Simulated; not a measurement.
# Mg_Si (site 2) (−2) in a 80-atom cell of CaMg3Si4O12 (C2), part 2 of 2

Wanted: the geometry of Mg_Si (site 2) at charge −2 in CaMg3Si4O12 (C2), and the states that it brings. We take a cell of 80 host atoms with 1 Si taken out and 1 Mg put in.

Plane-wave PAW DFT, PBEsol; relaxation and single points of a defect supercell at fixed charge in a uniform background.

So far: The starting structure; Relaxing the atoms, PBEsol.

## 3. Levels and charges at this geometry

Level of this step: plane-wave PAW DFT, PBEsol; single point of a charged defect supercell on the structure relaxed with PBEsol.

Defect states can disperse in a cell of this size, so the energy is taken again at a 2×2×2 shifted mesh, on the relaxed structure. This run also reports how far each state near the gap is spread.

The sampling is now a 2×2×2 shifted mesh.

File qm2.point/input.yaml:

```yaml
crystal:
  checkpoint: "../qm2.relax.run"
  host: checkpoint
total_charge: -2
basis:
  ecutwfc: 420
  xc_grid: 2
hamiltonian:
  xc: pbesol
kpoints:
  mp_grid: { grid: [2, 2, 2], shift: [0.5, 0.5, 0.5] }
scf:
  occupations: { method: fermi_dirac, width: 0.01 }
  max_iter: 60
output:
  forces: true
  eigenvalues: true
  charged_corrections:
    epsilon: [[2.95, 0.0, 0.03], [0.0, 2.96, 0.0], [0.03, 0.0, 3.03]]
    static_epsilon: [[8.32, 0.0, -0.49], [0.0, 8.02, 0.0], [-0.49, 0.0, 7.21]]
    defect_position: [0.444148, 0.060062, 0.647038]
  eigenstates: { localisation: true }
  populations: true
checkpoint:
  read: "../qm2.relax.run"
  write: "../qm2.point.run"
  compress: false
  write_wavefunctions: false
  write_every: 100000
```

Run with:

```console
$ dft run input.yaml --threads 4 --pin off --max-ram 7536MiB --backend cpu --events-out ev --progress --plain --runs-dir out
```

Numbers of over 12 decimals in the logs are rounded to 6 here.

What it wrote:

```text
[...]
crystal.checkpoint: the structure is that of <dir>, a `relax` run, at its step 11: its result, under pbesol at a charge of -2 e; 80 atoms read, 0 with a starting moment; crystal.structure_sha256 for this input is
[...]
Crystal: 80 atoms, lattice volume = 867.851 Å³
Basis set: ecut = 420 eV, 16945 PW (Γ), exchange–correlation on 144×144×180 points (8 copies of the dense FFT grid, shifted against one another)
Bands: 340, of which v1, the nominal top of the filled ones, is band 260 counted from 1 (259 counted from 0)
Symmetry: 1 space group operations
[...]
k-points: 4 of 8 (time reversal used)
[...]
SCF iter   5: F=-68367.046033 eV  HF=-68367.046033 eV  |F-HF|=8.99e-9  |Δ(HF+E_count)|=   3.83e-8  Δρ=3.09e-6  dr2=7.30e-8  ethr=1.92e-11  ⟨swp⟩=8.8  Hψ=5923  notcnv=0
SCF 1 converged in 5 iterations: F = -68367.046033 eV  dr2 = 7.30e-8
[...]
SCF converged after 5 iterations
Free energy (F): -68367.046033 eV
[...]
Internal energy: -68367.046033 eV  (E = F + TS)
E sigma→0 (E₀):  -68367.046033 eV
Fermi energy:    8.842815 eV
[...]
--- Forces (eV/Å), atoms counted from 1 ---
  atom   1  Ca    -0.00197578     0.00120600     0.00036859
  atom   2  Ca     0.00132420     0.00322658    -0.00124092
  [... 3 atoms left out ...]
  atom   6  Mg     0.00264044     0.00016739     0.00272715
  [... 7 atoms left out ...]
  atom  14  Mg    -0.00574034     0.00172762    -0.00162374
  [... 7 atoms left out ...]
  atom  22  Mg    -0.00010704     0.00140252    -0.00129662
  [... 3 atoms left out ...]
  atom  26  Si     0.01035747     0.00138317     0.00623808
  [... 11 atoms left out ...]
  atom  38  O     -0.00567952    -0.00773050     0.00344974
  [... 17 atoms left out ...]
  atom  56  O      0.00185234    -0.00117902    -0.00343416
  [... 14 atoms left out ...]
  atom  71  O      0.00009882     0.00294649    -0.00137859
  [... 2 atoms left out ...]
  atom  74  O      0.00516111    -0.00272458     0.00076974
  [... 6 atoms left out ...]
  max |Σ_I F_I| component: 2.10e-4 eV/Å
[...]
F Makov-Payne    = n/a  (the rows are of the electrons' constant alone; dft place-levels tells what screens the charge)
[...]
--- Band table (eV) ---
[...]
[... further k-points left out ...]
--- Löwdin populations: 80 sites ---
  site symbol       q [e]
     0     Ca      8.2581
     1     Ca      8.2560
  [... 3 atoms left out ...]
     5     Mg      8.4138
  [... 7 atoms left out ...]
    13     Mg      8.3905
  [... 7 atoms left out ...]
    21     Mg      8.4229
  [... 3 atoms left out ...]
    25     Si      2.4458
  [... 11 atoms left out ...]
    37      O      7.3991
  [... 17 atoms left out ...]
    55      O      7.3780
  [... 14 atoms left out ...]
    70      O      7.0455
  [... 2 atoms left out ...]
    73      O      7.0304
  [... 6 atoms left out ...]
  spilling = 0.011665 (of n_electrons = 520.000000)
```

Wall time 79 s (4 threads of Arm Neoverse V2, shared host); peak memory 4.9 GiB; 5 min of CPU time.

The column dr2 measures how far the density is from self-consistency, as an energy; F and HF (Harris–Foulkes) agree once it is small.

Under PBEsol at a 2×2×2 shifted mesh the largest force component on this structure is 0.01 eV/Å.

States next to the filling edge at the first k-point, on the run's own zero (eigenstates.tsv). The participation number counts the atoms that a state is spread over, of 80; bands count from 0.

```csv
spin,band,energy (eV),occupation,participation,largest share on,share
both,254,5.798,2.00,7.2,O38,0.33
both,255,6.021,2.00,2.7,O38,0.60
both,256,6.184,2.00,4.0,O56,0.37
both,257,6.205,2.00,3.7,O38,0.44
both,258,6.356,2.00,2.8,O56,0.57
both,259,6.793,2.00,1.7,O56,0.76
both,260,10.884,0.00,66.7,Mg13,0.04
both,261,12.185,0.00,46.6,Mg13,0.06
both,262,12.347,0.00,33.8,Mg16,0.09
both,263,12.574,0.00,41.3,Mg14,0.08
both,264,12.664,0.00,17.6,Ca3,0.21
```

Under PBEsol at the first k-point of a 2×2×2 shifted mesh, the highest filled state is spread over 2 of 80 atoms, and the lowest empty one, 4.09 eV above it, is spread over 67 of 80 atoms.

Löwdin populations of the atoms near the centre, and their excess over far atoms of the same element, which can also hold differences between inequivalent host sites (the log counts sites from 0):

```
atom  distance from the centre (Å)  electrons  excess
Mg22                          0.21      8.423   0.024
 O74                          1.80      7.030   0.065
 O38                          1.80      7.399   0.433
 O56                          1.90      7.378   0.412
 O71                          2.15      7.045   0.080
Si26                          2.99      2.446   0.039
Mg14                          3.17      8.391  -0.009
 Ca2                          3.18      8.256   0.011
```

## 4. Outcome

* charge: −2
* total moment: none, the run has no spin polarisation
* energy gained in the first finished relaxation of this state as set up: 6.79 eV, from the randomly displaced start
* largest displacement from the ideal sites: 0.63 Å
* neighbours of Mg22: O 1.85, O 1.87, O 1.95, O 1.99, Si 3.14, O 3.18, Si 3.18, Ca 3.21, Mg 3.21, Mg 3.24, Ca 3.24 Å
* move of Mg22 off its site: 0.21 Å
* highest filled state at the first k-point: spread over 2 of 80 atoms
* lowest empty state at the first k-point: 4.09 eV above it, spread over 67 of 80 atoms

**Reading.** At charge −2 the cell relaxes by 6.79 eV from its start (a figure that depends in part on that start) in its first finished relaxation; after the last one (PBEsol) atoms stand up to 0.63 Å from the ideal sites; at the first k-point the highest filled state is spread over 2 of 80 atoms and the lowest empty one lies 4.09 eV above it. The energy fell by 6.792 eV from the randomly displaced start; against the sites as typed, O71 ends farthest off, by 0.63 Å, once the mean shift is taken out. Atoms in the farther half of the cell moved by 0.12 Å (median): the host may distort by itself, the coarse k-points may move its atoms, or the cell is too small for the defect's strain, so these moves and energies may not be those of an isolated defect. What this leaves open: PBEsol makes the gap too small and tends to spread out bound carriers.

[Logs are printed without paths, hosts, clocks, repeated set-up lines and the standing remarks that a program may print on its own settings, such as how far it seeks lower states.]

[Hosts, paths, dates, database ids (printed as entryN), source tags and the programs' standing remarks are cut or masked in the printed files.]

[A defect's name tells the site on which it was built; relaxed atoms can leave that site.]

[For some hosts the program warned that the k-mesh of the response run may be too coarse for force constants and the static dielectric constant; such warnings are not shown here.]
